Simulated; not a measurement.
# Bands by layer and vacuum level of the (211) face of bcc Li (8-atom slab), part 3 of 4

Aim: the bands that angle-resolved photoemission would see on the (211) face of bcc Li (8-atom slab), and the vacuum level.

DFT, PBE, plane-wave PAW, default files, scalar-relativistic (the session's first sound run).

So far, work function, upper face (eV): step 3 (relaxing the atoms) 2.99.

**4. Bands by layer (continued)**

Regions along c: top from 15.9 to 22.0 Å, middle from 11.9 to 14.1 Å.

States with weight above 0.08 nearest the zero at (½,0) of the zone, within the window kept, -3.4 to 2.2 eV (levels that the program groups as degenerate share a row):

| E (eV) | weight, total | weight, top | weight, middle |
| --- | --- | --- | --- |
| -0.45 | 1.00 | 0.15 | 0.21 |
| -0.29 | 1.00 | 0.14 | 0.37 |
| -0.11 | 1.00 | 0.19 | 0.13 |
| 0.16 | 1.00 | 0.39 | 0.04 |
| 0.50 | 1.00 | 0.38 | 0.17 |
| 1.14 | 1.00 | 0.28 | 0.25 |

States with weight above 0.08 nearest the zero at Γ of the zone, within the window kept, -3.4 to 2.2 eV (levels that the program groups as degenerate share a row):

| E (eV) | weight, total | weight, top | weight, middle |
| --- | --- | --- | --- |
| -3.40 | 1.00 | 0.13 | 0.31 |
| -2.92 | 1.00 | 0.30 | 0.03 |
| -2.05 | 1.00 | 0.32 | 0.28 |
| -0.97 | 1.00 | 0.30 | 0.08 |
| 0.04 | 1.00 | 0.34 | 0.14 |
| 0.30 | 1.00 | 0.14 | 0.29 |
| 0.87 | 1.00 | 0.32 | 0.03 |
| 1.17 | 1.00 | 0.34 | 0.11 |
| 2.01 | 1.00 | 0.31 | 0.30 |

States with weight above 0.08 nearest the zero at (0,½) of the zone, within the window kept, -3.4 to 2.2 eV (levels that the program groups as degenerate share a row):

| E (eV) | weight, total | weight, top | weight, middle |
| --- | --- | --- | --- |
| 0.29 | 2.00 | 0.27 | 0.61 |
| 0.61 | 2.00 | 0.58 | 0.25 |
| 0.92 | 2.00 | 0.64 | 0.23 |
| 1.44 | 2.00 | 0.40 | 0.38 |

States with weight above 0.08 nearest the zero at (½,½) of the zone, within the window kept, -3.4 to 2.2 eV (levels that the program groups as degenerate share a row):

| E (eV) | weight, total | weight, top | weight, middle |
| --- | --- | --- | --- |
| -2.26 | 2.00 | 0.28 | 0.60 |
| -1.78 | 2.00 | 0.59 | 0.07 |
| -0.89 | 2.00 | 0.57 | 0.62 |
| 0.13 | 2.00 | 0.58 | 0.18 |
| 1.20 | 2.00 | 0.84 | 0.12 |

The largest force component on a free atom is 0.007 eV/Å, so the atoms are at rest for these settings too. At the Fermi level the DOS is 3.95 states/eV a cell.

**5. With r²SCAN**

This step: DFT, r2SCAN, plane-wave PAW, default files, scalar-relativistic.

The run is repeated with r²SCAN on the same cell, to see how much the levels hang on the functional.

input.yaml

```yaml
crystal:
  lattice:
    - [5.8195156884, 0.0, 0.0]
    - [-7.4066563307, 2.5917898158, 0.0]
    - [0.0, 0.0, 26.0286600801]
  atoms:
    - { symbol: Li, position: [0.7493595037, 0.7493595037, 0.680271613] }
    - { symbol: Li, position: [0.3283022709, 0.8283022709, 0.632977837] }
    - { symbol: Li, position: [0.1066787853, 0.1066787853, 0.5791273235] }
    - { symbol: Li, position: [0.7499999998, 0.2499999998, 0.527520927] }
    - { symbol: Li, position: [0.4166666668, 0.4166666668, 0.472479073] }
    - { symbol: Li, position: [0.0599878813, 0.5599878813, 0.4208726765] }
    - { symbol: Li, position: [0.8383643958, 0.8383643958, 0.367022163] }
    - { symbol: Li, position: [0.4173071629, 0.9173071629, 0.319728387] }
kpoints:
  mp_grid: { grid: [20, 20, 1] }
scf:
  occupations: { method: fermi_dirac, width: 0.05 }
  n_extra_bands: 8
hamiltonian:
  xc: r2scan
  pseudopotentials: { kind: paw }
output:
  forces: true
  write_potential: true
  volumetric_format: []
  eigenstates:
    kpoints:
      - [0.5, 0.0, 0.0]
      - [0.45833333, 0.0, 0.0]
      - [0.41666667, 0.0, 0.0]
      - [0.375, 0.0, 0.0]
      - [0.33333333, 0.0, 0.0]
      - [0.29166667, 0.0, 0.0]
      # [... 40 more points ...]
      - [0.25, -0.25, 0.0]
      - [0.375, -0.375, 0.0]
    e_range: [-8.0, 4.0]
    unfold:
      supercell_matrix: [[1, 0, 0], [0, 1, 0], [0, 0, 1]]
      layers:
        axis: 3
        edges: [0.153677, 0.389916, 0.458719, 0.541281, 0.610084, 0.846323]
```

Run with:

```sh
$ dft run input.yaml --threads 2 --pin off --max-ram 4096MiB --backend cpu --events-out ev --progress --plain --runs-dir out
```

Numbers of over 12 decimals in the logs are rounded to 6 here.

Log:

```text
[...]
Crystal: 8 atoms, lattice volume = 392.589 Å³
Basis set: ecut = 500 eV, 9979 PW (Γ), FFT grids on a1+a2, −2a1−a2, a3, exchange–correlation on 96×160×768 points (64 copies of the dense FFT grid, shifted against one another)
Bands: 20, of which v1, the nominal top of the filled ones, is band 12 counted from 1 (11 counted from 0)
Symmetry: 4 space group operations
[...]
k-points: 121 of 400
[...]
SCF iter   1: F=—  HF=-1640.067764 eV  |F-HF|=—  |Δ(HF+E_count)|=         —  Δρ=1.58e-3  dr2=1.60e-2  dr2_τ=2.41e-3  ethr=1.77e-3  ⟨swp⟩=10.6  Hψ=17973  notcnv=0  defer=17
[...]
SCF iter   6: F=-1640.072504 eV  HF=-1640.072504 eV  |F-HF|=5.15e-9  |Δ(HF+E_count)|=   3.11e-7  Δρ=6.16e-7  dr2=3.30e-9  dr2_τ=1.96e-11  ethr=4.17e-10  ⟨swp⟩=14.4  Hψ=15331  notcnv=0
SCF 1 converged in 6 iterations: F = -1640.072504 eV  dr2 = 3.30e-9
[...]
SCF converged after 6 iterations
Free energy (F): -1640.072504 eV
[...]
Internal energy: -1640.043493 eV  (E = F + TS)
E sigma→0 (E₀):  -1640.057999 eV
Entropy (-TS):   -0.029011 eV (-3.626 meV/atom)
Fermi energy:    -1.187591 eV
[...]
--- Forces (eV/Å), atoms counted from 1 ---
  atom   1  Li     0.00008252    -0.00013475     0.04544463
  atom   2  Li     0.00074498    -0.00121654    -0.00096818
  atom   3  Li     0.00062893    -0.00102704    -0.00022347
  atom   4  Li     0.01742750    -0.02845899    -0.01229700
  atom   5  Li    -0.01742750     0.02845899     0.01229700
  atom   6  Li    -0.00062893     0.00102704     0.00022347
  atom   7  Li    -0.00074498     0.00121654     0.00096818
  atom   8  Li    -0.00008252     0.00013475    -0.04544463
  max |Σ_I F_I| component: 1.73e-18 eV/Å
--- Band table (eV; the first three rows and the last of 121) ---
  k-point 0: bands = [... 8 lower, -4.9211, -4.3906, -3.4386, -2.2656, -1.1472, -0.8394, -0.2141, 0.0933, ... 4 higher]
  k-point 1: bands = [... 8 lower, -4.8749, -4.3443, -3.3916, -2.2164, -1.0960, -0.8839, -0.2726, 0.1259, ... 4 higher]
  k-point 2: bands = [... 8 lower, -4.7361, -4.2056, -3.2509, -2.0693, -0.9907, -0.9424, -0.4061, 0.2041, ... 4 higher]
  k-point 120: bands = [... 8 lower, -3.6676, -3.6676, -3.1391, -3.1391, -2.1671, -2.1671, -1.0580, -1.0580, ... 4 higher]
```

Elapsed: 82 s, on 2 threads of Arm Neoverse V1, shared host; peak memory 1.3 GiB; 2.7 min of CPU time.

This step gave:

```yaml
free_energy: -1640.0725 eV
energy_at_zero_smearing: -1640.0580 eV
smearing_term_ts: 0.02901 eV
fermi_energy: -1.188 eV
work_function_upper_face: 2.966 eV
work_function_lower_face: 2.966 eV
```

A(k,E), total over k along the path and E. Zero: Fermi level.

Values in eV⁻¹, 12 rows by 16 columns, each cell a mean:
```
0.81 1.63 1.73 1.64 1.54 1.28 1.65 0.99 1.50 1.82 1.28 1.49 1.64 1.58 1.59 1.11
1.82 2.07 1.47 1.55 1.79 1.76 2.28 2.41 1.43 1.66 1.87 2.21 1.41 1.55 1.74 1.37
2.18 1.68 1.75 2.12 2.15 2.27 2.67 2.29 1.80 1.18 1.83 2.61 1.87 2.02 2.17 1.84
1.75 1.66 1.93 1.47 0.99 1.26 1.39 1.19 1.94 0.82 1.35 1.70 2.44 1.87 1.00 1.93
0.66 1.80 2.20 0.85 0.77 1.07 0.73 1.32 1.69 1.04 0.89 0.32 1.52 1.00 0.83 1.78
0.12 0.40 1.17 1.05 1.04 1.22 0.21 1.74 1.22 1.31 0.30 0.09 0.65 1.14 1.06 1.86
0.05 0.09 0.55 1.35 1.35 0.71 0.06 0.50 1.14 0.57 0.07 0.05 0.13 1.18 1.26 1.13
0.03 0.04 0.10 0.67 0.72 0.12 0.03 0.09 0.16 0.09 0.03 0.03 0.05 0.29 0.89 0.27
0.02 0.03 0.05 0.10 0.10 0.05 0.02 0.05 0.06 0.04 0.02 0.02 0.03 0.07 0.11 0.07
0.01 0.02 0.03 0.04 0.04 0.03 0.02 0.03 0.03 0.03 0.02 0.02 0.02 0.04 0.05 0.04
0.01 0.01 0.02 0.03 0.03 0.02 0.01 0.02 0.02 0.02 0.01 0.01 0.02 0.02 0.03 0.03
0.01 0.01 0.01 0.02 0.02 0.01 0.01 0.02 0.02 0.01 0.01 0.01 0.01 0.02 0.02 0.02
```
Columns: k along the path (Å⁻¹) from 0 to 6.29 (not evenly spaced); rows upwards: E (eV) from -7.7 to 2.34.

Peaks of A(k,E) at the labelled points: for each region the eleven nearest the zero at most, each over 6 % of that point's highest, and the highest may be left out; weight and spread sum the levels within three half widths or 0.3 eV, so near peaks share levels. Peaks of the spectral function, the first 40 of 71 rows:

| point | weight on | E (eV) | A (1/eV) | weight near the peak | rms spread of levels (eV) |
| --- | --- | --- | --- | --- | --- |
| (½,0) | total | -0.32 | 3.614 | 4 | 0.254 |
| (½,0) | total | 0.14 | 2.845 | 4 | 0.337 |
| (½,0) | total | 0.54 | 2.347 | 2 | 0.193 |
| (½,0) | total | 1.26 | 1.89 | 1 | 0 |
| (½,0) | top | 0.18 | 0.9 | 1.095 | 0.316 |
| (½,0) | top | 0.56 | 0.823 | 0.765 | 0.193 |
| (½,0) | top | 1.24 | 0.547 | 0.286 | 0 |
| (½,0) | middle | -0.34 | 0.918 | 0.752 | 0.169 |
| (½,0) | middle | 0.56 | 0.366 | 0.204 | 0.15 |
| (½,0) | middle | 1.26 | 0.437 | 0.246 | 0 |
| Γ | total | -3.72 | 1.849 | 2 | 0.265 |
| Γ | total | -3.2 | 1.894 | 2 | 0.265 |
| Γ | total | -2.26 | 1.773 | 1 | 0 |
| Γ | total | -1.08 | 1.784 | 1 | 0 |
| Γ | total | 0.08 | 2.326 | 2 | 0.154 |
| Γ | total | 0.32 | 2.4 | 2 | 0.154 |
| Γ | total | 1 | 2.43 | 2 | 0.154 |
| Γ | total | 1.24 | 2.387 | 2 | 0.154 |
| Γ | total | 2.34 | 2.805 | 2 | 0.106 |
| Γ | top | -3.7 | 0.286 | 0.435 | 0.243 |
| Γ | top | -3.2 | 0.543 | 0.435 | 0.243 |
| Γ | top | -2.26 | 0.554 | 0.318 | 0 |
| Γ | top | -1.08 | 0.524 | 0.296 | 0 |
| Γ | top | 0.06 | 0.673 | 0.48 | 0.14 |
| Γ | top | 1.02 | 0.75 | 0.658 | 0.154 |
| Γ | top | 1.24 | 0.772 | 0.658 | 0.154 |
| Γ | top | 2.28 | 0.761 | 0.555 | 0.106 |
| Γ | middle | -3.74 | 0.512 | 0.34 | 0.148 |
| Γ | middle | -2.26 | 0.458 | 0.275 | 0 |
| Γ | middle | -1.08 | 0.158 | 0.076 | 0 |
| Γ | middle | 0.34 | 0.563 | 0.436 | 0.145 |
| Γ | middle | 1.28 | 0.249 | 0.137 | 0.121 |
| Γ | middle | 2.24 | 0.581 | 0.387 | 0.09 |
| (0,½) | total | 0.36 | 4.381 | 4 | 0.176 |
| (0,½) | total | 0.7 | 4.992 | 6 | 0.279 |
| (0,½) | total | 0.98 | 4.724 | 6 | 0.365 |
| (0,½) | total | 1.56 | 3.852 | 4 | 0.277 |
| (0,½) | top | 0.72 | 1.332 | 1.477 | 0.251 |
| (0,½) | top | 1 | 1.397 | 1.635 | 0.341 |
| (0,½) | top | 1.56 | 0.857 | 1.065 | 0.27 |

The planar mean, electrostatic potential oscillates, so the rows of the table below give means over windows of 1.36 Å about each position, cut where the curve ends. Its maxima inside the range that stand out by 2 % of the span (Å: eV): 8.9: -0.722, 10.3: 0.211, 11.7: -0.0113, 13.0: 0.327, 14.4: -0.0113, 15.7: 0.211, 17.1: -0.722. Its minima: 8.4: -1.88, 9.5: -1.64, 11.0: -1.47, 12.3: -1.45, 13.7: -1.45, 15.0: -1.47, 16.5: -1.64, 17.6: -1.88.

From the Fermi level. The planar mean, electrostatic potential by z; means over each step:

z (Å), planar mean, electrostatic potential (eV) and a bar from the least value:
```
     0.68       2.97 ##############################
     2.04       2.97 ##############################
     3.40       2.96 ##############################
     4.76       2.95 ##############################
     6.12       2.78 #############################
     7.48       1.02 ################
     8.84      -1.34 
    10.20      -0.67 #####
    11.56      -0.80 ####
    12.92      -0.57 #####
    14.28      -0.80 ####
    15.64      -0.66 #####
    17.00      -1.31 
    18.36       0.45 ############
    19.72       2.71 ############################
    21.08       2.95 ##############################
    22.44       2.96 ##############################
    23.80       2.97 ##############################
    25.16       2.97 ##############################
```

Levels are drawn here with a half width of 0.2 eV, so heights of A(k,E) don't compare between steps with other widths.

The two runs compared:

| quantity | this run | base run | difference |
| --- | --- | --- | --- |
| work function, upper face (eV) | 2.9657 | 2.9843 | -0.0186 |
| work function, lower face (eV) | 2.9657 | 2.9843 | -0.0186 |

**6. Constant-energy maps**

This step: DFT, PBE, plane-wave PAW, default files, scalar-relativistic.

Analysers record intensity over the zone at fixed energy, so the same weights are taken on a square grid of wave vectors.

input.yaml, the sections that differ from step 5:

```yaml
hamiltonian:
  xc: pbe
  pseudopotentials: { kind: paw }
output:
  forces: true
  write_potential: true
  volumetric_format: []
  eigenstates:
    kpoints:
      - [0.1225831, -0.44669, 0.0]
      - [0.2790345, 0.35419, 0.0]
      - [0.4354859, 0.15507, 0.0]
      - [-0.4080627, -0.0440499, 0.0]
      - [-0.2516113, -0.2431699, 0.0]
      - [-0.0951599, -0.4422899, 0.0]
      # [... 305 more points ...]
      - [-0.1564514, 0.19912, 0.0]
      - [0.0, 0.0, 0.0]
    e_range: [-3.0, 1.5]
    unfold:
      supercell_matrix: [[1, 0, 0], [0, 1, 0], [0, 0, 1]]
      layers:
        axis: 3
        edges: [0.153677, 0.389916, 0.458719, 0.541281, 0.610084, 0.846323]
# crystal, kpoints, scf: as in step 5
```

Log:

```text
[...]
Crystal: 8 atoms, lattice volume = 392.589 Å³
Basis set: ecut = 420 eV, 7661 PW (Γ), FFT grids on a1+a2, −2a1−a2, a3, exchange–correlation on 48×72×360 points (8 copies of the dense FFT grid, shifted against one another)
Bands: 20, of which v1, the nominal top of the filled ones, is band 12 counted from 1 (11 counted from 0)
Symmetry: 4 space group operations
[...]
k-points: 121 of 400
[...]
SCF iter   1: F=—  HF=-1636.530581 eV  |F-HF|=—  |Δ(HF+E_count)|=         —  Δρ=5.80e-4  dr2=2.88e-2  ethr=1.77e-3  ⟨swp⟩=10.7  Hψ=17903  notcnv=0  defer=15
[...]
SCF iter   6: F=-1636.528757 eV  HF=-1636.528757 eV  |F-HF|=1.07e-8  |Δ(HF+E_count)|=   2.56e-7  Δρ=1.05e-6  dr2=1.57e-8  ethr=4.17e-10  ⟨swp⟩=14.3  Hψ=14854  notcnv=0
SCF 1 converged in 6 iterations: F = -1636.528757 eV  dr2 = 1.57e-8
[...]
SCF converged after 6 iterations
Free energy (F): -1636.528757 eV
[...]
Internal energy: -1636.496641 eV  (E = F + TS)
E sigma→0 (E₀):  -1636.512699 eV
Entropy (-TS):   -0.032115 eV (-4.014 meV/atom)
Fermi energy:    -1.224438 eV
[...]
--- Forces (eV/Å), atoms counted from 1 ---
  atom   1  Li     0.00018872    -0.00030818    -0.00368459
  atom   2  Li     0.00086378    -0.00141055    -0.00394957
  atom   3  Li     0.00048412    -0.00079057     0.00714390
  atom   4  Li     0.01653357    -0.02699921    -0.01065183
  atom   5  Li    -0.01653357     0.02699921     0.01065183
  atom   6  Li    -0.00048412     0.00079057    -0.00714390
  atom   7  Li    -0.00086378     0.00141055     0.00394957
  atom   8  Li    -0.00018872     0.00030818     0.00368459
  max |Σ_I F_I| component: 1.73e-18 eV/Å
--- Band table (eV; the first three rows and the last of 121) ---
  k-point 0: bands = [... 8 lower, -4.6192, -4.1394, -3.2713, -2.1971, -1.1807, -0.9228, -0.3537, -0.0591, ... 4 higher]
  k-point 1: bands = [... 8 lower, -4.5772, -4.0975, -3.2287, -2.1526, -1.1340, -0.9607, -0.4040, -0.0283, ... 4 higher]
  k-point 2: bands = [... 8 lower, -4.4514, -3.9716, -3.1013, -2.0197, -1.0521, -0.9939, -0.5197, 0.0472, ... 4 higher]
  k-point 120: bands = [... 8 lower, -3.4823, -3.4823, -3.0047, -3.0047, -2.1175, -2.1175, -1.0940, -1.0940, ... 4 higher]
```

Elapsed: 81 s, on 2 threads; peak memory 1.5 GiB.

This step gave:

* free energy: -1636.5288 eV
* energy at zero smearing: -1636.5127 eV
* smearing term TS: 0.03212 eV
* Fermi energy: -1.224 eV
* work function, upper face: 2.984 eV
* work function, lower face: 2.984 eV

A(k, E = +0.00 eV), top over kx and ky. Zero: Fermi level; centre [0, 0, 0]; axes [1, 0, 0], [0, 1, 0].

Ten even steps from '0' (0.14 eV⁻¹) to '9' (1.02 eV⁻¹):
```
3633014246523021156462300
3444446746256300452323023
5245575455323014566971300
3754242025425227335563412
6446650040565453100434255
6362474101131520042663525
4334540043756741300556666
1054552165346527313524473
0210463623003217245662412
2004323240224445646324356
0245747633002256423003367
1373435828324735366140025
4530005524465644255000354
5200416635374238285343731
7633003246522003367475420
6534236465444220423234002
2142665427123003263640120
3744253137256435612554501
6666550031476573400454334
5253662400251311014742636
5524340013545650400566446
2143655337225245202424573
0031796654103235545755425
3203232540036526476444443
0032646511203256424103363
```
Columns: kx (Å⁻¹) from -2.03 to 2.03; rows upwards: ky (Å⁻¹) from -2.03 to 2.03.

(Continued in part 4 of 4.)

[Logs are printed without paths, hosts, clocks, repeated set-up lines and the standing remarks that a program may print on its own settings, such as how far it seeks lower states.]

[Hosts, paths, dates, database ids (printed as entryN), source tags and the programs' standing remarks are cut or masked in the printed files.]

[Maps of the electrostatic potential energy from the program leave out the sawtooth potential of an applied field or a dipole correction, so their vacuum need not be flat; work functions include it.]
